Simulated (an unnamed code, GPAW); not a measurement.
# The (100) face of rock-salt HfN (8-atom slab): surface electronic structure, part 2 of 3

How far below the vacuum do the levels of the (100) face of rock-salt HfN (8-atom slab) lie, and where along the normal do they sit? Spin–orbit coupling is left out of the bands unless a step names it.

The unnamed code and GPAW 26.7.0; DFT, PBE, plane-wave PAW, default files, scalar-relativistic (the session's first sound run).

So far, work function, upper face (eV): step 3 (relaxation) 2.27.

**4. Bands by layer (continued)**

A(k,E), top over k along the path and E. Zero: Fermi level.

Ten even steps from '_' (0.03 eV⁻¹) to '@' (2.38 eV⁻¹), each cell a mean:
```
______====--::..::::----....::::..______--==--::..::------..
____....====::..::::--------....::..__....====::..::::------
____....--==::::::--==::....::......::::::--==::::::--==::..
____..::::--++====++--::____..::..__::::::::--++====++--..__
..::::..__::--------::______....::::..______::--------::____
--::..____::::..::::..____________..__..____::::..::::..____
__________..........________________..................______
________..__..::....________________......____..::....______
__..__..____........________________..________......________
........____..==--______________....__________..==::________
--::..______::@@**____________________________::@@++________
**--..____..====++::__________________________++==**::______
++==--::::==**----++____________..::..____..--++--====______
**********++++--==++--________::++**==--::==++++--==++--____
++**==++++**++--==**##==::::--****++****######==--==**##--::
::--==::--++::....--++##******++----==++==--==::..::==++##**
----======::..____..==--++**==--==++++==--==--______::====**
..::::----..__......--------------::::::----..__......------
__....::::..........::..::::..::::::::--::::..........::..::
____..........____....::____..--......::--....______......__
______....__________..::::::--..............__________..--::
______________________..----....______......__________....--
```
Columns: k along the path (Å⁻¹) from 0 to 5.56 (not evenly spaced); rows upwards: E (eV) from -7.7 to 1.64.

A(k,E), middle over k along the path and E. Zero: Fermi level.

Ten even steps from '_' (0.03 eV⁻¹) to '@' (4.04 eV⁻¹), each cell a mean:
```
______....::..______::--____..__________..::::..____....::__
______..::::..____..::::....____________..::..______..::....
________......____::::..____....________....::..__..::::..__
______..::..::::----::..______....______......::::--::::..__
__....____..::::::..::__________....________..::::::....____
::....____::..........____________..________::..........____
__________..______..________________....__....______..______
________......____..__________________..____....____..______
____________..____..__________________________..____..______
____________........______________..__________......________
....__________::..____________________________..::..________
....________..::::____________________________..::..________
....______....##==____________________________::%%--________
............==%%##::____________......______..==####::______
..........::**::==++..________..............--**::++==..____
----::::::====__::++::............::......::====__::++::....
@@****++++++::____--++::......--++**++====++++..__..==++::..
****====----......::++**====++**======++**==--......::++**==
..--::::::::::::::::::==####++::::::----::::::::::::::::==##
__..--..::--::....--::....::..::..::::::::::--::....--::....
____::--==..________--..........--====::..::::______..::....
______::::__________::......__--::....====--__________::....
```
Columns: k along the path (Å⁻¹) from 0 to 5.56 (not evenly spaced); rows upwards: E (eV) from -7.7 to 1.64.

Peaks of A(k,E) at the labelled points: for each region the eleven nearest the zero at most, each over 6 % of that point's highest, and the highest may be left out; weight and spread sum the levels within three half widths or 0.3 eV, so near peaks share levels. Peaks of the spectral function, the first 40 of 87 rows:

```csv
point,weight on,E (eV),A (1/eV),weight near the peak,rms spread of levels (eV)
"(½,0)",total,-5.52,7.026,6,0.153
"(½,0)",total,-4.4,4.299,4,0.221
"(½,0)",total,-3.98,4.39,4,0.221
"(½,0)",total,-3.36,4.69,4,0.156
"(½,0)",total,-3.1,4.508,4,0.156
"(½,0)",total,-0.62,3.285,2,0
"(½,0)",top,-5.42,1.048,0.842,0.139
"(½,0)",top,-4.4,1.757,1.764,0.221
"(½,0)",top,-3.98,1.904,1.764,0.221
"(½,0)",top,-3.36,2.002,1.619,0.155
"(½,0)",top,-0.62,1.057,0.641,0
"(½,0)",middle,-5.54,5.219,4.434,0.152
"(½,0)",middle,-4.44,0.83,0.491,0.216
"(½,0)",middle,-4,0.601,0.491,0.216
"(½,0)",middle,-3.08,1.157,0.801,0.131
"(½,0)",middle,-0.62,1.196,0.732,0
Γ,total,-6.44,1.927,2,0.249
Γ,total,-5.96,1.983,2,0.249
Γ,total,-4.56,2.636,2,0.189
Γ,total,-3.74,6.818,6,0.197
Γ,total,-2.74,7.819,5,0.058
Γ,total,-1.58,2.074,1,0
Γ,total,-0.64,2.239,2,0.28
Γ,total,0.06,4.552,3,0.082
Γ,total,0.68,2.178,3,0.291
Γ,top,-6.42,0.339,0.41,0.242
Γ,top,-5.94,0.489,0.41,0.242
Γ,top,-4.58,0.999,0.895,0.189
Γ,top,-4.24,1.031,1.324,0.364
Γ,top,-3.7,0.876,0.854,0.258
Γ,top,-2.74,3.492,2.294,0.055
Γ,top,-1.58,0.777,0.381,0
Γ,top,-0.62,0.584,0.647,0.266
Γ,top,0.02,1.451,0.979,0.086
Γ,top,0.7,0.881,0.436,0
Γ,middle,-6.44,1.303,1.229,0.246
Γ,middle,-5.96,1.047,1.229,0.246
Γ,middle,-3.76,5.193,4.369,0.141
Γ,middle,-2.84,0.956,0.428,0.058
Γ,middle,-1.58,0.525,0.239,0
```

The DOS has structure finer than the step of the table below, so its rows give means over 1 eV, whole bins alone (the curve runs from -19.1 to 1.43 eV). Peaks (eV: height): total -12.6: 127; Hf 4f -12.6: 126; N 2p -7.3: 2.39, -6.7: 2.75, -5.5: 6.21, -4.7: 6.77; Hf 5d -5.4: 2.63, -4.7: 2.88, 0.1: 2.97, 0.8: 2.91; Hf 6s -7.3: 0.516, -6.7: 0.481, 0.6: 0.521, 0.9: 0.484.

* holds the states left over by the projection beside any projected weight of its own. The DOS by E, zero at the Fermi level; means over each step; values in states/eV/cell:

```csv
E (eV),total,Hf 4f,N 2p,Hf 5d,Hf 6s,Hf 6p*,N 2s
-18,4.5e-4,0,0,9.3e-6,2.1e-4,6.8e-6,2.3e-4
-17,0.560,0.00397,0.00222,0.0413,0.181,0.0158,0.316
-16,3.76,0.0745,0.00819,0.734,0.337,0.127,2.48
-15,3.59,0.142,0.0124,0.616,0.215,0.0895,2.50
-14,0.0909,0.00822,2.7e-4,0.00556,0.00218,0.00274,0.0716
-13,49.0,48.7,0.0951,0.0518,0.0326,0.00791,0.116
-12,6.97,6.90,0.0107,0.0119,0.00542,0.00199,0.0334
-11,0,0,0,0,0,0,0
-10,0,0,0,0,0,0,0
-9,0.0666,2.5e-4,0.0319,0.0243,0.00905,4.5e-4,6.6e-4
-8,1.37,0.00778,0.696,0.457,0.165,0.0181,0.0248
-7,3.39,0.0183,1.94,0.930,0.381,0.0677,0.0551
-6,6.14,0.0237,3.99,1.71,0.207,0.148,0.0647
-5,7.84,0.0288,5.19,2.27,0.0845,0.190,0.0755
-4,4.77,0.0232,3.32,1.24,0.0403,0.119,0.0270
-3,0.780,0.00398,0.431,0.325,0.00269,0.0137,0.00307
-2,0.825,0.00248,0.208,0.597,0.00467,0.0103,0.00232
-1,1.56,0.00403,0.311,1.18,0.0304,0.0261,0.00733
0,3.30,0.00571,0.471,2.41,0.241,0.122,0.0530
```

This run's widths, added to any smearing of the DOS itself: Gaussian 0.35 eV, Lorentzian 0.05 eV. Table of intensity by binding energy, zero at the Fermi level; values in % of the maximum within 13 eV:

```csv
binding energy (eV),21.2 eV,40.8 eV,60 eV,1486.7 eV,8047.8 eV
-1,0.192,0.160,0.0544,0.00446,0.0188
0,14.0,10.5,3.28,0.175,1.53
1,13.5,10.2,3.19,0.160,1.31
2,12.3,9.50,3.04,0.137,1.09
3,8.43,8.03,2.79,0.0586,0.418
4,49.5,50.0,17.8,0.224,1.63
5,75.0,73.1,25.8,0.380,2.93
6,68.3,61.4,21.7,0.363,2.95
7,30.7,28.0,9.94,0.203,1.82
8,12.9,11.1,3.89,0.113,0.902
9,0.450,0.432,0.178,0.0384,0.0642
10,0.140,0.192,0.118,0.0679,0.0760
11,0.0844,0.231,0.209,0.176,0.182
12,-,1.56,1.91,1.97,1.99
13,-,35.1,45.0,42.2,42.0
14,-,0.625,0.521,0.315,0.353
15,-,29.2,16.0,0.811,3.91
16,-,22.2,11.8,0.641,3.75
17,-,1.94,1.16,0.0798,0.575
18,-,0.103,0.0633,0.0190,0.0316
19,-,0.0540,0.0340,0.0129,0.0181
```

Maxima picked by a test of local sharpness, so broad peaks and shoulders can be missing; peaks within 0.45 eV of a curve's cut are left out. Valence peaks, by row:

```csv
photon energy (eV),binding energy (eV),height (% of the maximum within 13 eV),main shell,its share (%)
21.2,7.2,34.48,N 2p,65.39
21.2,6.6,38.47,N 2p,70.13
21.2,5.5,96.28,N 2p,69.78
21.2,4.6,100,N 2p,70.23
21.2,2.7,10.42,Hf 5d,54.56
21.2,2,12.42,Hf 5d,74.08
21.2,1.3,16.11,Hf 5d,78.48
21.2,0.45,29.33,Hf 5d,80.32
40.8,16,22.38,N 2s,69.29
40.8,15,29.57,N 2s,73.47
40.8,12.7,78.46,Hf 4f,93.99
40.8,7.2,31.07,N 2p,73.38
40.8,6.6,35.52,N 2p,77.53
40.8,5.5,88.13,N 2p,77.39
40.8,4.6,100,N 2p,78.96
40.8,2.75,9.145,N 2p,61.06
40.8,2,9.625,Hf 5d,63.04
40.8,1.3,12.17,Hf 5d,68.83
40.8,0.45,21.93,Hf 5d,72.27
60,15.95,11.88,N 2s,82.61
60,15,16.2,N 2s,84.48
60,12.7,100,Hf 4f,97.91
60,7.2,11,N 2p,76.7
60,5.5,31.17,N 2p,80.93
60,4.6,35.47,N 2p,82.33
60,0.45,6.856,Hf 5d,66.65
1487,12.7,100,Hf 4f,99.95
8048,12.7,100,Hf 4f,99.58
```

The planar mean, electrostatic potential oscillates, so the rows of the table below give means over windows of 1 Å about each position, cut where the curve ends. Its maxima inside the range that stand out by 2 % of the span (Å: eV): 7.6: -4.08, 10.0: -3.65, 12.2: -4.08. Its minima: 6.4: -19.1, 8.8: -19.8, 11.0: -19.8, 13.3: -19.1.

From the Fermi level. The planar mean, electrostatic potential by z; means over each step:

z (Å), planar mean, electrostatic potential (eV) and a bar from the least value:
```
        0        2.3 ##############################
        1        2.3 ##############################
        2        2.3 ##############################
        3        2.3 ##############################
        4        2.1 ##############################
        5        0.8 ############################
        6      -11.3 #########
        7      -12.0 ########
        8       -8.5 #############
        9      -15.7 ##
       10       -5.9 #################
       11      -16.9 
       12       -6.5 ################
       13      -14.9 ###
       14       -7.2 ###############
       15        1.5 #############################
       16        2.2 ##############################
       17        2.3 ##############################
       18        2.3 ##############################
       19        2.3 ##############################
```

Shapes are the site's partial DOS without matrix elements, which overweights lines from ligand s bands. The intensity by emission energy less the core level's binding energy, zero at the Fermi level; read off at these points; values in % of the unpolarised maximum:

```csv
emission energy less the core level's binding energy (eV),Hf L-beta5,N K,"N K, E along x","N K, E along y","N K, E along z"
-19.0,11.6,0.0346,0.0349,0.0349,0.0340
-18.0,15.9,0.0426,0.0425,0.0425,0.0427
-17.0,21.6,0.0974,0.0944,0.0944,0.103
-16.0,26.5,0.219,0.207,0.207,0.241
-15.0,27.5,0.306,0.196,0.196,0.526
-14.0,25.3,0.145,0.135,0.135,0.163
-13.0,23.3,1.63,1.71,1.71,1.48
-12.0,23.5,0.601,0.633,0.633,0.538
-11.0,26.6,0.238,0.245,0.245,0.224
-10.0,33.4,0.381,0.396,0.396,0.350
-9.0,44.8,1.91,2.17,2.17,1.39
-8.0,60.9,15.1,16.9,16.9,11.6
-7.0,79.1,37.5,37.5,37.5,37.3
-6.0,94.4,78.1,81.1,81.1,72.1
-5.4,99.3,99.9,107,107,84.8
-5.0,100.0,98.2,98.1,98.1,98.2
-4.0,93.7,63.8,60.5,60.5,70.4
-3.0,82.9,11.3,13.2,13.2,7.46
-2.0,74.7,5.41,5.21,5.21,5.80
-1.0,67.4,6.05,6.17,6.17,5.76
0.0,56.0,4.36,4.60,4.60,3.21
1.0,41.6,0.295,0.297,0.297,0.258
```

Sums over each group's atoms; left-over states aren't shared out by site. Site centres, by row:

```csv
group,element,shell,occupied states,centre of occupied part (eV),centre up to the window's top (eV)
layer 1,Hf,6s,0.4679,-9.435,-5.818
layer 1,Hf,5d,2.725,-5.422,-3.644
layer 1,Hf,4f,13.99,-12.8,-12.8
layer 1,N,2s,1.494,-14.46,-14.24
layer 1,N,2p,4.146,-4.715,-4.492
layer 2,Hf,6s,0.4146,-11.27,-10.59
layer 2,Hf,5d,2.883,-5.802,-4.307
layer 2,Hf,4f,13.99,-12.57,-12.57
layer 2,N,2s,1.403,-15.55,-15.11
layer 2,N,2p,4.089,-5.773,-5.517
layer 3,Hf,6s,0.4146,-11.27,-10.59
layer 3,Hf,5d,2.883,-5.802,-4.307
layer 3,Hf,4f,13.99,-12.57,-12.57
layer 3,N,2s,1.403,-15.55,-15.11
layer 3,N,2p,4.089,-5.773,-5.517
other layers,Hf,6s,0.4679,-9.435,-5.818
other layers,Hf,5d,2.725,-5.422,-3.644
other layers,Hf,4f,13.99,-12.8,-12.8
other layers,N,2s,1.494,-14.46,-14.24
other layers,N,2p,4.146,-4.715,-4.492
```

The spectra weight each projected shell by its atomic cross section (Dirac–Hartree–Slater) and angular factor, for linear light with the analyser at 0° from the polarisation. Broadening, on top of any smearing of the DOS itself: a Gaussian of 0.35 eV and a Lorentzian of 0.05 eV plus 0 times the binding energy (full widths), Fermi edge at 300 K. Each atom is damped by exp[−depth/(λ cos θ)], θ = 0° from the normal, λ from the universal curve. Curves are cut 10 eV under the photon energy, above any shell that the free atom's threshold puts out of reach, or at the lower edge of the window: 11.2 eV at 21.2 eV, 19.1 eV at 40.8 eV, 19.1 eV at 60 eV, 19.1 eV at 1486.7 eV and 19.1 eV at 8047.8 eV. A star in tables and legends marks shells that hold the states left over by the projection (0.3 % of the filled ones), a stand-in for orbitals that the files don't project on. Dipole terms alone, which is rough above 3 keV; no background, satellites or final-state effects.

How the area divides among the shells (%):

```csv
shell,21.2 eV,40.8 eV,60 eV,1486.7 eV,8047.8 eV
Hf 6s,0.0,0.0,0.1,0.1,3.4
Hf 5d,37.3,23.8,14.1,3.0,18.9
Hf 4f,0.0,11.7,31.9,95.7,72.7
N 2s,0.0,9.4,12.2,1.1,4.5
N 2p,62.4,55.0,41.8,0.1,0.0
```

Cross sections used, in Mb an electron:

```csv
shell,21.2 eV,40.8 eV,60 eV,1486.7 eV,8047.8 eV
Hf 6s,0.019,0.013,0.012,2.0e-4,1.0e-5
Hf 5d,4.4,1.1,0.33,1.0e-3,1.2e-5
Hf 4f,-,0.078,0.17,0.0073,1.2e-5
N 2s,-,0.52,0.42,5.8e-4,4.1e-6
N 2p,3.1,1.3,0.61,2.8e-5,3.6e-8
```

Regions along c: top from 11.6 to 17.4 Å, middle from 8.1 to 11.6 Å.

States with weight above 0.08 nearest the zero at (½,0) of the zone, within the window kept, -7.9 to 1.7 eV (levels that the program groups as degenerate share a row):

```csv
E (eV),"weight, total","weight, top","weight, middle"
-5.61,2.00,0.10,1.83
-5.48,2.00,0.36,1.33
-5.24,2.00,0.38,1.27
-4.42,2.00,0.86,0.30
-3.98,2.00,0.91,0.19
-3.38,2.00,0.91,0.18
-3.06,2.00,0.71,0.62
-0.62,2.00,0.64,0.73
```

States with weight above 0.08 nearest the zero at Γ of the zone, within the window kept, -7.9 to 1.7 eV (levels that the program groups as degenerate share a row):

```csv
E (eV),"weight, total","weight, top","weight, middle"
-3.72,2.00,0.17,1.68
-3.66,1.00,0.17,0.68
-2.83,1.00,0.35,0.31
-2.76,2.00,0.97,0.05
-2.68,2.00,0.97,0.07
-1.57,1.00,0.38,0.24
-0.65,1.00,0.22,0.57
-0.09,1.00,0.42,0.12
0.09,2.00,0.55,0.94
0.70,1.00,0.44,0.08
```

States with weight above 0.08 nearest the zero at (0,½) of the zone, within the window kept, -7.9 to 1.7 eV (levels that the program groups as degenerate share a row):

```csv
E (eV),"weight, total","weight, top","weight, middle"
-7.45,2.00,0.81,0.40
-6.27,2.00,0.11,1.81
-5.97,2.00,0.44,1.17
-5.33,2.00,0.98,0.03
-4.91,2.00,0.87,0.26
1.02,2.00,0.78,0.46
```

States with weight above 0.08 nearest the zero at (½,½) of the zone, within the window kept, -7.9 to 1.7 eV (levels that the program groups as degenerate share a row):

```csv
E (eV),"weight, total","weight, top","weight, middle"
-7.45,2.00,0.81,0.40
-6.27,2.00,0.11,1.81
-5.97,2.00,0.44,1.17
-5.33,2.00,0.98,0.03
-4.91,2.00,0.87,0.26
1.02,2.00,0.78,0.46
```

The largest force component on a free atom is 0.052 eV/Å, a little over the usual target of 0.03 eV/Å. The work function differs by 0.03 eV from that of the relaxation's coarser mesh, a measure of the mesh error. At the Fermi level the DOS is 3.59 states/eV a cell, and on the broadened curves Hf 5d holds 73 % of the total there.

The run (unnamed code, SCF, states at listed k-points and DOS, PBE, HfN, 8 atoms, k-mesh 12×12×1, cutoff 420 eV) took 8 s on 8 threads of Arm Neoverse V1, shared host.

[end of part 2 of 3]

[Logs are printed without paths, hosts, clocks, repeated set-up lines and the standing remarks that a program may print on its own settings, such as how far it seeks lower states.]

[Hosts, paths, dates, database ids (printed as entryN), source tags and the programs' standing remarks are cut or masked in the printed files.]

[Maps of the electrostatic potential energy from the unnamed code leave out the sawtooth potential of an applied field or a dipole correction, so their vacuum need not be flat; work functions include it.]
